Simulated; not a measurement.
# GaN (F-43m): H_i (antibonding, by N), q = +1

One charge state (+1) of a hydrogen interstitial in GaN (F-43m), run in a cell of 128 host atoms with 1 H put in.

Program: an electronic-structure code. Level of theory: plane-wave PAW DFT, r2SCAN; relaxation and single points of a defect supercell at fixed charge in a uniform background. Results are calculated unless marked as measured.

### 1. Starting point

The cell holds 129 atoms: 64 Ga, 64 N and 1 H. Cell: a = 12.723 Å, b = 12.723 Å, c = 12.723 Å, α = 60.0°, β = 60.0°, γ = 60.0°. It derives from GaN (space group F-43m). Nearest the centre at fractional (0.596, 0.596, 0.346): H129 at 0.00 Å, N84 at 1.03 Å, Ga115 at 1.88 Å, Ga91 at 1.88 Å, Ga85 at 1.88 Å, N92 at 2.41 Å, N116 at 2.41 Å, N86 at 2.41 Å. The cell carries charge +1.

Known beforehand: the electronic dielectric constant, 6.00, and the static one, 10.56, computed on the host (DFPT, PBEsol, on the r2SCAN cell), and a cell off the functional's own equilibrium shifts the ionic part.

The cell's shortest repeat is 12.7 Å.

### 2. Relaxation, r2SCAN

Each atom starts 0.05 Å or so off its site in a random direction: a symmetric start keeps its symmetry, and would miss off-centre moves and Jahn–Teller distortions. Forces are taken at the zone centre alone. The cell holds 1 electron fewer than the neutral one, with a uniform background that keeps it neutral on the whole.

Contents of qp1.relax/input.yaml:

```yaml
crystal:
  lattice:
    - [0.0, 2.24909695, 2.24909695]
    - [2.24909695, 0.0, 2.24909695]
    - [2.24909695, 2.24909695, 0.0]
  atoms:
    - { symbol: Ga, position: [0.0, 0.0, 0.0] }
    - { symbol: "N", position: [0.25, 0.25, 0.25] }
  supercell: [4, 4, 4]
  defects:
    - { interstitial: { symbol: H, position: [0.595551, 0.595551, 0.345551] } }
total_charge: 1
basis:
  ecutwfc: 500
  xc_grid: 2
hamiltonian:
  xc: r2scan
  pseudopotentials: { kind: paw, paw: { folder: soft_1 } }
kpoints:
  mp_grid: { grid: [1, 1, 1] }
scf:
  occupations: { method: fixed }
  max_iter: 60
output:
  forces: true
  charged_corrections: { epsilon: 6.0, static_epsilon: 10.56 }
relax:
  f_tol: 0.02
  max_steps: 80
  random_displacement: { amplitude: 0.05, seed: 4350 }
checkpoint:
  write: "../qp1.relax.run"
  compress: false
  write_wavefunctions: true
  write_every: 100000
```

The run is started by

```
dft run input.yaml --threads 32 --pin off --max-ram 56524MiB --backend cuda --events-out ev --progress --plain --runs-dir out --max-vram 78GiB
```

The program printed:

```text
Engine: dft, aarch64-unknown-linux-gnu
[...]
Pseudopotential: Ga, paw, valence charge 13, recommended cutoff 500 eV (meta_gga), soft_1/Ga.paw
Pseudopotential: N, paw, valence charge 5, recommended cutoff 500 eV (meta_gga), soft_1/N.paw
Pseudopotential: H, paw, valence charge 1, recommended cutoff 500 eV (meta_gga), soft_1/H.paw
Functional definition: r2SCAN
[...]
Crystal: 129 atoms, lattice volume = 1456.245 Å³
Basis set: ecut = 500 eV, 37117 PW (Γ), exchange–correlation on 192×192×192 points (8 copies of the dense FFT grid, shifted against one another)
Bands: 705, of which v1, the nominal top of the filled ones, is band 576 counted from 1 (575 counted from 0)
[...]
k-points: 1
[...]
SCF iter   2: F=—  HF=-267303.606429 eV  |F-HF|=—  |Δ(HF+E_count)|=    3.70e1  Δρ=5.33e-2  dr2=2.37e1  dr2_τ=2.40e0  ethr=3.10e-3  ⟨swp⟩=3.0  Hψ=1350  notcnv=0  defer=126
[...]
SCF 1 converged in 9 iterations: F = -267305.651665 eV  dr2 = 6.71e-6
[...]
relax step   1: F+E_penalty+E_count = -267305.65166486 eV  Δ(F+E_penalty+E_count) = +0.000e0 eV  max|allowed force component| = 3.176e0 eV/Å  Δτ_max = 0.0000 Å  (9 SCF iters, dr2 threshold 1.00e-5 eV, [...]
[...]
SCF iter   2: F=—  HF=-267308.835451 eV  |F-HF|=—  |Δ(HF+E_count)|=   6.56e-1  Δρ=6.84e-3  dr2=2.54e-1  dr2_τ=5.09e-3  ethr=8.57e-5  ⟨swp⟩=3.0  Hψ=1354  notcnv=0  defer=126
[...]
SCF iter   6: F=-267308.832577 eV  HF=-267308.832675 eV  |F-HF|=9.78e-5  |Δ(HF+E_count)|=   4.20e-5  Δρ=8.07e-5  dr2=9.87e-5  dr2_τ=7.25e-6  ethr=8.68e-9  ⟨swp⟩=3.0  Hψ=2866  notcnv=0
[...]
relax step   6: F+E_penalty+E_count = -267309.83447418 eV  Δ(F+E_penalty+E_count) = -1.082e-3 eV  max|allowed force component| = 1.198e-2 eV/Å  Δτ_max = 0.0186 Å  (6 SCF iters, accepted)
[...]
SCF 7 converged in 2 iterations: F = -267309.834474 eV  dr2 = 1.34e-8
[...]
SCF converged after 2 iterations
[...]
```

It took 8.6 s on 1 × NVIDIA GB200 with 32 threads of Arm Neoverse V2, shared host; peak memory 2 GiB.

Relaxation path:

| step | energy less that of the first step (eV) | largest force component (eV/Å) |
| --- | --- | --- |
| 1 | 0.0000 | 3.1762 |
| 2 | -3.1809 | 1.1034 |
| 3 | -3.7717 | 3.6576 |
| 4 | -4.1692 | 0.3743 |
| 5 | -4.1817 | 0.0370 |
| 6 | -4.1828 | 0.0120 |

The atoms that moved most (Å, from the sites as typed, ahead of the random displacement, the mean shift of all atoms taken out):

| atom | dx | dy | dz | length |
| --- | --- | --- | --- | --- |
| Ga85 | 0.062 | 0.062 | -0.130 | 0.157 |
| Ga91 | 0.062 | -0.130 | 0.062 | 0.157 |
| Ga115 | -0.130 | 0.062 | 0.062 | 0.157 |
| N84 | 0.090 | 0.090 | 0.090 | 0.156 |
| H129 | 0.089 | 0.090 | 0.089 | 0.155 |
| Ga83 | -0.039 | -0.039 | -0.039 | 0.067 |
| N78 | -0.011 | 0.016 | -0.025 | 0.031 |
| N60 | 0.016 | -0.024 | -0.010 | 0.031 |

The largest force component ends at 0.0120 eV/Å, within the tolerance of 0.02 eV/Å. The energy fell by 4.18 eV, counted from the randomly displaced start.

Neighbours of H129 at the end:

| atom | distance (Å) |
| --- | --- |
| N84 | 1.028 |
| Ga85 | 2.064 |
| Ga115 | 2.065 |
| Ga91 | 2.065 |
| N86 | 2.312 |
| N116 | 2.313 |
| N92 | 2.313 |
| Ga117 | 2.767 |
| Ga93 | 2.768 |
| Ga123 | 2.768 |

### 3. Single point

Defect states can disperse in a cell of this size, so the energy is taken again at a 2×2×2 shifted mesh, on the relaxed structure. This run also reports how far each state near the gap is spread.

The sampling is now a 2×2×2 shifted mesh.

Contents of qp1.point/input.yaml:

```yaml
crystal:
  checkpoint: "../qp1.relax.run"
  host: checkpoint
total_charge: 1
basis:
  ecutwfc: 500
  xc_grid: 2
hamiltonian:
  xc: r2scan
  pseudopotentials: { kind: paw, paw: { folder: soft_1 } }
kpoints:
  mp_grid: { grid: [2, 2, 2], shift: [0.5, 0.5, 0.5] }
scf:
  occupations: { method: fermi_dirac, width: 0.01 }
  max_iter: 60
output:
  forces: true
  eigenvalues: true
  charged_corrections:
    epsilon: 6.0
    static_epsilon: 10.56
    defect_position: [0.595551, 0.595551, 0.345551]
  eigenstates: { localisation: true }
  populations: true
  band_densities: [{ bands: [v1, v1] }, { bands: [c1, c1] }]
  write_density: true
  write_potential: true
  volumetric_format: npy
checkpoint:
  read: "../qp1.relax.run"
  write: "../qp1.point.run"
  compress: false
  write_wavefunctions: false
  write_every: 100000
```

The program printed:

```text
crystal.checkpoint: the structure is that of <dir>, a `relax` run, at its step 6: its result, under r2scan at a charge of 1 e; 129 atoms read, 0 with a starting moment; crystal.structure_sha256 for th [...]
[...]
Crystal: 129 atoms, lattice volume = 1456.245 Å³
Basis set: ecut = 500 eV, 37117 PW (Γ), exchange–correlation on 192×192×192 points (8 copies of the dense FFT grid, shifted against one another)
Bands: 705, of which v1, the nominal top of the filled ones, is band 576 counted from 1 (575 counted from 0)
[...]
SCF iter   2: F=—  HF=-267313.574264 eV  |F-HF|=—  |Δ(HF+E_count)|=   2.49e-2  Δρ=7.65e-4  dr2=6.66e-3  dr2_τ=2.09e-3  ethr=9.20e-6  ⟨swp⟩=3.5  Hψ=4298  notcnv=0
[...]
SCF iter   5: F=—  HF=-267313.573922 eV  |F-HF|=—  |Δ(HF+E_count)|=   1.65e-3  Δρ=3.75e-5  dr2=1.19e-5  dr2_τ=5.18e-7  ethr=1.38e-8  ⟨swp⟩=2.0  Hψ=5106  notcnv=0
SCF iter   6: F=—  HF=-267313.573929 eV  |F-HF|=—  |Δ(HF+E_count)|=   6.44e-6  Δρ=1.01e-5  dr2=1.44e-6  dr2_τ=1.10e-7  ethr=1.03e-9  ⟨swp⟩=2.0  Hψ=5124  notcnv=0
[...]
SCF 1 converged in 8 iterations: F = -267313.573929 eV  dr2 = 1.08e-8
[...]
SCF converged after 8 iterations
[...]
--- Löwdin populations: 129 sites ---
[...]
spilling = 0.001641 (of n_electrons = 1152.000000)
--- Band densities, each state counted as filled ---
[...]
```

Wall time 10 s (1 × NVIDIA GB200 with 32 threads); peak memory 4.6 GiB.

Reading the cycles: dr2 is the Hartree energy of the density residual (eV), the measure of convergence; HF is the Harris–Foulkes estimate of the energy, which meets the free energy F at convergence.

Under r2SCAN at a 2×2×2 shifted mesh the largest force component on this structure is 0.12 eV/Å, so it isn't at rest in these settings.

From eigenstates.tsv, first k-point; energies on the run's zero. The participation number counts the atoms that a state is spread over, of 129; bands count from 0.

| spin | band | energy (eV) | occupation | participation | largest share on | share |
| --- | --- | --- | --- | --- | --- | --- |
| both | 570 | 8.971 | 2.00 | 73.7 | N20 | 0.02 |
| both | 571 | 8.983 | 2.00 | 61.5 | N8 | 0.04 |
| both | 572 | 9.116 | 2.00 | 83.7 | N40 | 0.02 |
| both | 573 | 9.116 | 2.00 | 83.7 | N16 | 0.02 |
| both | 574 | 9.418 | 2.00 | 80.4 | N8 | 0.02 |
| both | 575 | 9.418 | 2.00 | 80.4 | N8 | 0.02 |
| both | 576 | 12.023 | 0.00 | 127.4 | Ga83 | 0.01 |
| both | 577 | 13.365 | 0.00 | 110.9 | Ga83 | 0.02 |
| both | 578 | 13.467 | 0.00 | 121.0 | Ga83 | 0.02 |
| both | 579 | 13.469 | 0.00 | 118.3 | Ga83 | 0.01 |
| both | 580 | 13.469 | 0.00 | 118.3 | Ga83 | 0.01 |

Under r2SCAN at the first k-point of a 2×2×2 shifted mesh, the highest filled state is spread over 80 of 129 atoms, and the lowest empty one, 2.60 eV above it, is spread over 127 of 129 atoms.

From the caveats of place-levels on the r2SCAN run of this state at a 2×2×2 shifted mesh, each cut to its opening words:

- charge +1: it parts from the run at its places by a charge that spreads by about 3.9 Å along one vector (1.8 Å or more is wide), by its potential at epsilon 6, taken for [...]

### 4. Summary of results

* charge: +1
* total moment: none, the run has no spin polarisation
* energy gained in the first finished relaxation of this state as set up: 4.18 eV, from the start as set up
* largest displacement from the places given at the start: 0.16 Å
* neighbours of H129: N 1.03, Ga 2.06, Ga 2.06, Ga 2.07, N 2.31, N 2.31, N 2.31 Å
* highest filled state at the first k-point: spread over 80 of 129 atoms
* lowest empty state at the first k-point: 2.60 eV above it, spread over 127 of 129 atoms

In words: At charge +1 the cell relaxes by 4.18 eV from its start (a figure that depends in part on that start) in its first finished relaxation; after the last one (r2SCAN) atoms stand up to 0.16 Å from the places given at the start; at the first k-point the highest filled state is spread over 80 of 129 atoms and the lowest empty one lies 2.60 eV above it. place-levels (r2SCAN) holds charge +1 at 0 μB, and puts (+1/0) at 2.18 eV (with band filling) (no change of the lowest state) above the valence top, with a gap of 2.17 eV. The energy fell by 4.183 eV from the randomly displaced start; against the sites as typed, Ga85 ends farthest off, by 0.16 Å, once the mean shift is taken out. Against a neutral run at the same places, place-levels reads the difference in charge as wide (3.88 Å where it is widest against the cell, wide from 1.80 Å); the carrier so read can be that of either run. Limits: r2SCAN makes the gap too small and tends to spread out bound carriers; force components of up to 0.12 eV/Å remain in a run at the final settings.

[Logs are printed without paths, hosts, clocks, repeated set-up lines and the standing remarks that a program may print on its own settings, such as how far it seeks lower states.]

[Hosts, paths, dates, database ids (printed as entryN), source tags and the programs' standing remarks are cut or masked in the printed files.]

[A defect's name tells the site on which it was built; relaxed atoms can leave that site.]

[For some hosts the program warned that the k-mesh of the response run may be too coarse for force constants and the static dielectric constant; such warnings are not shown here.]
